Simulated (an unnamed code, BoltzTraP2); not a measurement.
## Carriers in BeS

Wanted: the gap, valleys, effective masses and constant-relaxation-time transport of BeS.

Program: the unnamed code. Level of theory: DFT LDA, scalar-relativistic, plane waves, PAW. Results are calculated unless marked as measured.

The database entry behind the starting cell differs from later determinations by our own check (0.1 to 0.3 % short, probably kX units), so it need not match the best structure at ambient conditions.

### 1. The structure

The structure is cubic, space group F-43m (No. 216). The conventional cell has a = 4.850 Å, b = 4.850 Å, c = 4.850 Å, α = 90.00°, β = 90.00°, γ = 90.00°. Nearest to Be lie 4 S at 2.10 Å. Nearest to S lie 4 Be at 2.10 Å. Farther neighbours and most contacts between anions are not listed.

Structure file:

```cif
data_structure
_symmetry_space_group_name_H-M 'P 1'
_symmetry_Int_Tables_number 1
_cell_length_a 3.4295
_cell_length_b 3.4295
_cell_length_c 3.4295
_cell_angle_alpha 60.000
_cell_angle_beta 60.000
_cell_angle_gamma 60.000
_cell_volume 28.52
loop_
_atom_site_label
_atom_site_type_symbol
_atom_site_fract_x
_atom_site_fract_y
_atom_site_fract_z
_atom_site_occupancy
Be1 Be 0.00000 0.00000 0.00000 1
S2 S 0.75000 0.75000 0.75000 1
```

### 2. A first look on a coarse mesh

A cheap first run: it tells metal from semiconductor and sets the mesh and the occupations of what follows.

input.yaml

```yaml
crystal:
  lattice:
    - [0.0, 2.425, 2.425]
    - [2.425, 0.0, 2.425]
    - [2.425, 2.425, 0.0]
  atoms:
    - { symbol: Be, position: [0.0, 0.0, 0.0] }
    - { symbol: S, position: [0.75, 0.75, 0.75] }
kpoints:
  mp_grid: { grid: [6, 6, 6] }
hamiltonian:
  xc: lda
scf:
  occupations: { method: gaussian, width: 0.1 }
output:
  forces: true
  stress: true
  eigenvalues: true
```

Run with:

```bash
$ dft run input.yaml --threads 2 --pin off --max-ram 5120MiB --backend cpu --events-out ev --progress --plain --runs-dir out
```

Numbers of over 12 decimals in the logs are rounded to 6 here.

The program printed:

```text
Engine: dft, aarch64-unknown-linux-gnu
Pseudopotentials: kind: paw
Pseudopotential: Be, paw, valence charge 2, recommended cutoff 420 eV (normal), Be.paw
Pseudopotential: S, paw, valence charge 6, recommended cutoff 420 eV (normal), S.paw
Functional definition: SPW92
  exchange = slater_x
  correlation = pw_c
Crystal: 2 atoms, lattice volume = 28.521 Å³
Basis set: ecut = 420 eV, 537 PW (Γ)
Bands: 8, of which v1, the nominal top of the filled ones, is band 4 counted from 1 (3 counted from 0)
Symmetry: 24 space group operations
Space group: F-43m (ITA 216), of the structure as read, at distance tolerance 3.1e-5 Å
k-points: 16 of 216 (time reversal used)
Non-local potential: Be, projectors of the file, l = 0: 2, l = 1: 2, l = 2: 1
Non-local potential: S, projectors of the file, l = 0: 2, l = 1: 2, l = 2: 2
PAW form: soft (Blöchl's): semilocal exchange-correlation on the pseudo side does not see the compensation charge
PAW frozen core: Be, regenerated for the run's functional, and the local potential with it (the file was generated under x = pbe(κ = 0.804, μ = 0.219515), c = pbe(β = 0.066725))
PAW frozen core: S, regenerated for the run's functional, and the local potential with it (the file was generated under x = pbe(κ = 0.804, μ = 0.219515), c = pbe(β = 0.066725))
PAW one-centre angular grid: Be, 110 points (default); XC on 64 Gauss nodes
PAW one-centre angular grid: S, 110 points (default); XC on 64 Gauss nodes
Initial density: superposition of atomic densities (neutral atoms: chi_scale 0, normalization atom), corrected by the library's trained network
Initial wavefunctions: pseudopotential atomic-orbital guess
Functional: x = slater, c = lda
SCF iter   1: F=—  HF=-960.007333 eV  |F-HF|=—  |Δ(HF+E_count)|=         —  Δρ=4.47e-3  dr2=3.51e-3  ethr=1.77e-3  ⟨swp⟩=5.1  Hψ=1047  notcnv=0
preconditioner: auto → none  [insulator: Δε(μ)=2.871 eV  Ē_g=12.642 eV  σ=0.100 eV  W_gap=1.00  n_scr=0 (ndim 8)  ℏωp=19.7 eV  f_vac=0.000  D(μ)=0.00/eV (n_scr^D=0)  ε∞_Penn≈3.4]
SCF iter   2: F=—  HF=-960.006536 eV  |F-HF|=—  |Δ(HF+E_count)|=   7.97e-4  Δρ=2.14e-3  dr2=7.37e-4  ethr=4.39e-5  ⟨swp⟩=1.0  Hψ=256  notcnv=0
SCF iter   3: F=—  HF=-960.006379 eV  |F-HF|=—  |Δ(HF+E_count)|=   1.57e-4  Δρ=2.98e-4  dr2=3.27e-5  ethr=9.21e-6  ⟨swp⟩=1.1  Hψ=133  notcnv=0
SCF iter   4: F=—  HF=-960.006369 eV  |F-HF|=—  |Δ(HF+E_count)|=   1.05e-5  Δρ=5.04e-5  dr2=7.47e-7  ethr=4.09e-7  ⟨swp⟩=2.2  Hψ=181  notcnv=0
iter 5 did not close the SCF: its close was put off for the readings that it lacked (scf_convergence_deferred on its scf_iter line)
SCF iter   5: F=-960.006369 eV  HF=-960.006369 eV  |F-HF|=5.67e-8  |Δ(HF+E_count)|=   8.25e-8  Δρ=1.59e-5  dr2=8.91e-8  ethr=9.34e-9  ⟨swp⟩=2.5  Hψ=193  notcnv=0
SCF iter   6: F=-960.006369 eV  HF=-960.006369 eV  |F-HF|=4.18e-9  |Δ(HF+E_count)|=   2.53e-8  Δρ=3.94e-6  dr2=5.86e-9  ethr=1.11e-9  ⟨swp⟩=2.6  Hψ=454  notcnv=0
SCF 1 converged in 6 iterations: F = -960.006369 eV  dr2 = 5.86e-9
  greatest PAW one-centre occupation: 0.837 electrons in one spin orbital (limit 2), on the S atom at site 1 (counted from 0), in its partial waves of l = 0
SCF converged after 6 iterations
Free energy (F): -960.006369 eV
Harris-Foulkes:  -960.006369 eV  (|F-HF|=4.18e-9)
Internal energy: -960.006369 eV  (E = F + TS)
E sigma→0 (E₀):  -960.006369 eV
Fermi energy:    6.614924 eV
--- Per-component energies (eV) ---
  E_band       = 0.001274
  E_kinetic    = 128.637853
  E_local      = -116.953575  (includes V_loc(G=0)·N_el)
  E_nonlocal   = 33.929897
  E_hartree    = 35.332254
  E_xc         = -116.329267
  E_vxc        = -109.199072  (∫ρ·V_xc dr)
  E_paw        = -623.986626  (= ΣΔE_a)
  E_vpaw       = -7.078791  (= ΣTr[D̂ρ^β])
  E_aug_tail   = 0.000001  (compensation charges beyond the density's cutoff)
  E_ewald      = -300.820390
  E_core_change = 0.183485  (= ΣΔE_core)
  E_smearing   = -0.000000  (= −TS)
  E_closure    = -0.000000  (closes the sum)
  Σ components = -960.006369   (vs F -960.006369, Δ=0.00e0)
--- Forces (eV/Å), atoms counted from 1 ---
  atom   1  Be    -0.00000000     0.00000000     0.00000000
  atom   2  S     -0.00000000     0.00000000     0.00000000
  max |Σ_I F_I| component: 4.02e-16 eV/Å
--- Stress (GPa, compression-positive) ---
       -3.161833      -0.000000      -0.000000
       -0.000000      -3.161833       0.000000
       -0.000000       0.000000      -3.161833
  P = ⅓ Tr σ = -3.1618 GPa (-31.618 kbar)
--- Band table (eV; the first three rows and the last of 16) ---
  k-point 0: bands = ["-8.5027", "5.1667", "5.1667", "5.1667", "10.6828", "10.6828", "10.6828", "10.8232"]
  k-point 1: bands = ["-8.1903", "3.2507", "4.8350", "4.8350", "10.5729", "11.2486", "11.2486", "12.8577"]
  k-point 2: bands = ["-7.4081", "0.5612", "4.3266", "4.3266", "10.5278", "11.6695", "11.6695", "15.3213"]
  k-point 15: bands = ["-6.2877", "0.5509", "1.7096", "1.9171", "10.1260", "11.6791", "14.9908", "15.4771"]
```

Wall time 0.32 s (2 threads of Arm Neoverse V2, shared host); peak memory 0.24 GiB; 0.53 s of CPU time.

A gap read on the k-mesh alone can miss the band edges.

Numbers from this step:

| Quantity | Value |
| --- | --- |
| free energy | -960.0064 eV |
| pressure | -3.162 GPa |
| energy per atom | -480.0032 eV |
| volume per atom | 14.26 Å³ |
| VBM k | 0, 0, 0 |
| CBM k | 0, -0.5, -0.5 |
| gap on the ground-state mesh | 2.896 eV |
| direct gap on the ground-state mesh | 5.516 eV |

The cell starts stretched (-3.2 GPa), and the mesh shows a gap of 2.90 eV.

### 3. Relaxation

Band edges move by tens of meV for each per cent of volume, so cell and ions are relaxed before anything is read from the bands.

input.yaml, the sections that differ from step 2:

```yaml
kpoints:
  mp_grid: { grid: [8, 8, 8] }
scf:
  occupations: { method: gaussian, width: 0.02 }
output:
  forces: true
  stress: true
  eigenvalues: true
  write_density: true
  write_potential: true
  elf: true
  volumetric_format: npy
relax:
  adjacent_minimum: "off"
  f_tol: 0.005
  max_steps: 80
  cell: { stress_tol: 0.05 }
# crystal, hamiltonian: as in step 2
```

The program printed:

```text
[...]
Crystal: 2 atoms, lattice volume = 28.521 Å³
Basis set: ecut = 420 eV, 537 PW (Γ)
Bands: 8, of which v1, the nominal top of the filled ones, is band 4 counted from 1 (3 counted from 0)
Symmetry: 24 space group operations
[...]
k-points: 29 of 512 (time reversal used)
[...]
SCF iter   1: F=—  HF=-960.010335 eV  |F-HF|=—  |Δ(HF+E_count)|=         —  Δρ=4.52e-3  dr2=3.64e-3  ethr=1.77e-3  ⟨swp⟩=5.6  Hψ=1935  notcnv=0
[...]
SCF iter   6: F=-960.009289 eV  HF=-960.009289 eV  |F-HF|=6.04e-9  |Δ(HF+E_count)|=   1.71e-8  Δρ=4.42e-6  dr2=8.05e-9  ethr=8.32e-10  ⟨swp⟩=5.6  Hψ=1171  notcnv=0
SCF 1 converged in 6 iterations: F = -960.009289 eV  dr2 = 8.05e-9
[...]
relax step   1: F+E_penalty+E_count = -960.00928947 eV  Δ(F+E_penalty+E_count) = +0.000e0 eV  max|allowed force component| = 1.469e-16 eV/Å  Δτ_max = 0.0000 Å  P = -3.201 GPa  Ω = 28.521 Å³  (6 SCF iters, dr2 threshold 1.00e-7 eV, accepted)
Crystal: 2 atoms, lattice volume = 27.976 Å³
[...]
iter 1 solved again at ethr=1.28e-5 eV; its pass at ethr=3.10e-3 eV (dr2=1.02e-3 eV) is discarded
[...]
SCF iter   4: F=-960.017209 eV  HF=-960.017209 eV  |F-HF|=7.72e-9  |Δ(HF+E_count)|=   3.31e-7  Δρ=2.85e-5  dr2=1.35e-7  ethr=2.50e-9  ⟨swp⟩=9.8  Hψ=1688  notcnv=0
SCF 2 converged in 4 iterations: F = -960.017209 eV  dr2 = 1.35e-7
relax step   2: F+E_penalty+E_count = -960.01720901 eV  Δ(F+E_penalty+E_count) = -7.920e-3 eV  max|allowed force component| = 4.742e-17 eV/Å  Δτ_max = 0.0000 Å  P = -1.398 GPa  Ω = 27.976 Å³  energy of the carried Pulay correction = +4.439e-5 eV  (4 SCF iters, dr2 threshold 2.00e-7 eV, accepted)
Crystal: 2 atoms, lattice volume = 27.567 Å³
[...]
SCF iter   4: F=-960.018961 eV  HF=-960.018961 eV  |F-HF|=6.71e-9  |Δ(HF+E_count)|=   1.52e-7  Δρ=2.17e-5  dr2=7.89e-8  ethr=2.50e-9  ⟨swp⟩=9.2  Hψ=1662  notcnv=0
SCF 3 converged in 4 iterations: F = -960.018961 eV  dr2 = 7.89e-8
[...]
relax step   3: F+E_penalty+E_count = -960.01896112 eV  Δ(F+E_penalty+E_count) = -1.752e-3 eV  max|allowed force component| = 3.816e-17 eV/Å  Δτ_max = 0.0000 Å  P = +0.068 GPa  Ω = 27.567 Å³  energy of the carried Pulay correction = +7.821e-5 eV  (4 SCF iters, dr2 threshold 2.00e-7 eV, accepted)
[...]
relax step   4: F+E_penalty+E_count = -960.01896339 eV  Δ(F+E_penalty+E_count) = -2.271e-6 eV  max|allowed force component| = 6.939e-17 eV/Å  Δτ_max = 0.0000 Å  P = -0.002 GPa  Ω = 27.586 Å³  energy of the carried Pulay correction = +7.665e-5 eV  (3 SCF iters, dr2 threshold 1.15e-8 eV, accepted)
[...]
SCF iter   1: F=—  HF=-960.018890 eV  |F-HF|=—  |Δ(HF+E_count)|=         —  Δρ=2.09e-5  dr2=1.49e-8  ethr=7.83e-7  ⟨swp⟩=2.4  Hψ=2560  notcnv=0
eigensolver tolerance schedule: the retry pair's looser diagonalisation over-reported the residual by 4215.36 of it (diagonalisation noise at an unbounded share of the residual, at the tolerance the schedule requests for it); recorded, not acted on — ethr = c·dr2/N_el stays at c = 1.0e-1
[...]
SCF iter   2: F=—  HF=-960.018890 eV  |F-HF|=—  |Δ(HF+E_count)|=   1.35e-7  Δρ=1.07e-5  dr2=3.31e-9  ethr=1.86e-10  ⟨swp⟩=2.3  Hψ=358  notcnv=0
[...]
SCF iter   4: F=-960.018890 eV  HF=-960.018890 eV  |F-HF|=6.82e-12  |Δ(HF+E_count)|=  1.16e-10  Δρ=1.98e-7  dr2=1.07e-11  ethr=1.00e-12  ⟨swp⟩=4.0  Hψ=1011  notcnv=0
SCF 5 converged in 4 iterations: F = -960.018890 eV  dr2 = 1.07e-11
relax step   5: F+E_penalty+E_count = -960.01888968 eV  Δ(F+E_penalty+E_count) = +7.371e-5 eV  max|allowed force component| = 4.742e-17 eV/Å  Δτ_max = 0.0000 Å  P = -0.003 GPa  Ω = 27.586 Å³  stress off target by 3.35e-3 GPa  SCF on the basis re-selected at this cell (its energy is not comparable with the rows above)  (4 SCF iters)
basis re-selected at this cell: Δ(F+E_penalty+E_count) = +7.371e-5 eV, ΔP = -0.002 GPa vs the last step (what re-selecting the basis moved, of the pressure what is left beyond the Pulay correction that the steps carried, after the strain that the cell walked since its last selection, with what the two solves' SCF thresholds leave and, on support functions, any second-order correction that the steps lacked; it is no m [...]
SCF converged after 4 iterations
Free energy (F): -960.018890 eV
[...]
Internal energy: -960.018890 eV  (E = F + TS)
E sigma→0 (E₀):  -960.018890 eV
Fermi energy:    6.966589 eV
[...]
--- Stress (GPa, compression-positive) ---
       -0.003347      -0.000000      -0.000000
       -0.000000      -0.003347       0.000000
       -0.000000       0.000000      -0.003347
  P = ⅓ Tr σ = -0.0033 GPa (-0.033 kbar)
--- Band table (eV; the first three rows and the last of 29) ---
[...]
--- Relaxed structure (4 steps of the walk, 4 accepted, 1 SCFs on fresh bases) ---
  F+E_penalty+E_count = -960.01888968 eV   max|allowed force component| = 4.742e-17 eV/Å   (the final SCF, on the basis selected at the relaxed cell)
  cell:  # Å, volume = 27.5859 Å³
    - [0, 2.398201, 2.398201]
    - [2.398201, 0, 2.398201]
    - [2.398201, 2.398201, 0]
  atoms:
    - { symbol: Be, position: [0, 0, 0] }
    - { symbol: S, position: [0.750000, 0.750000, 0.750000] }
```

Run time: 2.2 s. Hardware: 2 threads; peak memory 0.27 GiB.

Step by step:

```csv
step,energy less that of the first step (eV),largest force component (eV/Å),pressure (GPa),volume (Å³)
1,0.0000,0.0000,-3.20,28.52
2,-0.0079,0.0000,-1.40,27.98
3,-0.0097,0.0000,0.07,27.57
4,-0.0097,0.0000,0.00,27.59
5*,-0.0096,0.0000,0.00,27.59
```

Relaxation steps marked * repeat the geometry before them on a plane-wave basis chosen anew for their cell, so energy and pressure can jump there.

Forces are held to the 24 operations that the run works with; a distortion that breaks them can't arise in this run.

```
conventional cell, symmetrised  before  after  change
                         a (Å)   4.850  4.796  -1.1 %
                         b (Å)   4.850  4.796  -1.1 %
                         c (Å)   4.850  4.796  -1.1 %
              volume (Å³/atom)   14.26  13.79  -3.3 %
```

Final coordinates:

```
Be S
1.0
     0.00000    2.39820    2.39820
     2.39820    0.00000    2.39820
     2.39820    2.39820    0.00000
Be S
1 1
Direct
  0.00000 0.00000 0.00000
  0.75000 0.75000 0.75000
```

This step gave:

```yaml
free_energy: -960.0189 eV
pressure: -0.003347 GPa
energy_per_atom: -480.0094 eV
volume_per_atom: 13.79 Å³
gap_on_the_ground_state_mesh: 2.825 eV
direct_gap_on_the_ground_state_mesh: 5.501 eV
```

Valence density in the ac plane of a cell with a along [110], b along [-110] and c along [001] of the cube at fractional y = 0.000, with atoms of Be and S within 0.2 Å of it. It is the smooth field of the valence electrons, not physical close to the nuclei.

Values in e/Å³, 7 rows by 16 columns, each cell a mean:
```
0.2 0.2 0.1 0.1 0.1 0.1 0.2 0.2 0.2 0.2 0.1 0.1 0.1 0.1 0.2 0.2
0.2 0.1 0.1 0.0 0.0 0.0 0.1 0.1 0.2 0.1 0.1 0.0 0.0 0.0 0.1 0.1
0.1 0.1 0.1 0.1 0.1 0.1 0.1 0.1 0.1 0.1 0.1 0.1 0.1 0.1 0.1 0.1
0.0 0.1 0.2 0.4 0.4 0.3 0.1 0.1 0.0 0.1 0.2 0.4 0.4 0.3 0.1 0.1
0.1 0.2 0.7 0.9 0.9 0.9 0.4 0.1 0.1 0.2 0.7 0.9 0.9 0.9 0.4 0.1
0.2 0.4 1.0 0.9 0.7 1.1 0.6 0.3 0.2 0.4 1.0 0.9 0.7 1.1 0.6 0.3
0.2 0.3 0.5 0.6 0.6 0.6 0.4 0.2 0.2 0.3 0.5 0.6 0.6 0.6 0.4 0.2
```
Columns run along a (6.8 Å), rows up along c (4.8 Å), edges of the conventional cell, whose origin can differ from the input's. Atoms in or near the plane, at fractional coordinates: Be at (0.50, 0.00), Be at (0.00, 0.00), S at (0.75, 0.25), S at (0.25, 0.25).

ELF in the ac plane of a cell with a along [110], b along [-110] and c along [001] of the cube at fractional y = 0.000, with atoms of Be and S within 0.2 Å of it. It is the smooth field of the valence electrons, not physical close to the nuclei.

Ten even steps from '_' (0.01) to '@' (0.91), each cell a mean:
```
____::--------::______..----------..__
........____..............______......
::::..________..::::::..__________..::
....____________........__________....
______________________________________
______::----..__________..::--::..____
____::**####++::______..==######==..__
__::**%%%%%%%%**::__..==##%%%%%%##==..
..==####++++####==..::**%%**==**%%**::
::**@@##....##@@**::==%%%%==__==%%%%==
--%%@@@@++++@@@@%%--++@@@@##==##@@@@++
..**@@@@@@@@@@@@**..--%%@@@@%%@@@@%%--
__::##%%%%%%%%##::____++%%%%%%%%%%==__
```
Columns run along a (6.8 Å), rows up along c (4.8 Å), edges of the conventional cell, whose origin can differ from the input's. Atoms in or near the plane, at fractional coordinates: Be at (0.50, 0.00), Be at (0.00, 0.00), S at (0.75, 0.25), S at (0.25, 0.25).

Electrostatic potential energy in the ac plane of a cell with a along [110], b along [-110] and c along [001] of the cube at fractional y = 0.000, with atoms of Be and S within 0.2 Å of it. With pseudopotentials it is smooth inside the atoms' cores, unlike the true potential.

Ten even steps from '0' (-34 eV) to '9' (11 eV), each cell a mean:
```
0379999730158999851
5789999875589999985
8999999998899999998
9999999999999999999
9999999999999999999
9999999999999999999
9999889999999989999
9986446899998545899
9972002799985000589
9960221699983020389
7872002787884000487
2576346752377535763
0278888720058888850
```
Columns run along a (6.8 Å; values clipped at the 3rd and 97th percentile), rows up along c (4.8 Å), edges of the conventional cell, whose origin can differ from the input's. Atoms in or near the plane, at fractional coordinates: Be at (0.50, 0.00), Be at (0.00, 0.00), S at (0.75, 0.25), S at (0.25, 0.25).

### 4. Tighter thresholds

The runs that follow take small differences, which need a base closer to rest than an ordinary relaxation gives.

input.yaml

```yaml
crystal:
  lattice:
    - [0.0, 2.3982014412, 2.3982014412]
    - [2.3982014412, 0.0, 2.3982014412]
    - [2.3982014412, 2.3982014412, 0.0]
  atoms:
    - { symbol: Be, position: [0.0, 0.0, 0.0] }
    - { symbol: S, position: [0.75, 0.75, 0.75] }
kpoints:
  mp_grid: { grid: [8, 8, 8] }
hamiltonian:
  xc: lda
scf:
  occupations: { method: fixed }
output:
  forces: true
  stress: true
  eigenvalues: true
relax:
  adjacent_minimum: "off"
  f_tol: 0.001
  max_steps: 60
  cell: { stress_tol: 0.01 }
```

The program printed:

```text
[...]
Crystal: 2 atoms, lattice volume = 27.586 Å³
Basis set: ecut = 420 eV, 537 PW (Γ)
Bands: 8, of which v1, the nominal top of the filled ones, is band 4 counted from 1 (3 counted from 0)
Symmetry: 24 space group operations
[...]
k-points: 29 of 512 (time reversal used)
[...]
P = ⅓ Tr σ = -0.0033 GPa (-0.033 kbar)
--- Band table (eV; the first three rows and the last of 29) ---
[...]
--- Relaxed structure (1 steps of the walk, 1 accepted, 1 SCFs on fresh bases) ---
[...]
cell:  # Å, volume = 27.5859 Å³
    - [0.0, 2.3982014412, 2.3982014412]
    - [2.3982014412, 0.0, 2.3982014412]
    - [2.3982014412, 2.3982014412, 0.0]
  atoms:
    - { symbol: Be, position: [0.0, 0.0, 0.0] }
    - { symbol: S, position: [0.75, 0.75, 0.75] }
[key lines of the parts left out:]
SCF converged after 5 iterations
Free energy (F): -960.018890 eV
Fermi energy:    5.554331 eV
```

Elapsed: 1 s, on 2 threads; peak memory 0.26 GiB; 1.8 s of CPU time.

Little changed from the start: no atom moved by 0.005 Å and no cell edge by 0.1 %.

Numbers from this step:

```yaml
pressure: -0.003343 GPa
```

[end of part 1 of 4]

[Launcher and loader lines and one remark on files are left out of these logs.]

[Logs are printed without paths, hosts, clocks, repeated set-up lines and the standing remarks that a program may print on its own settings, such as how far it seeks lower states.]

[Hosts, paths, dates, database ids (printed as entryN), source tags and the programs' standing remarks are cut or masked in the printed files.]
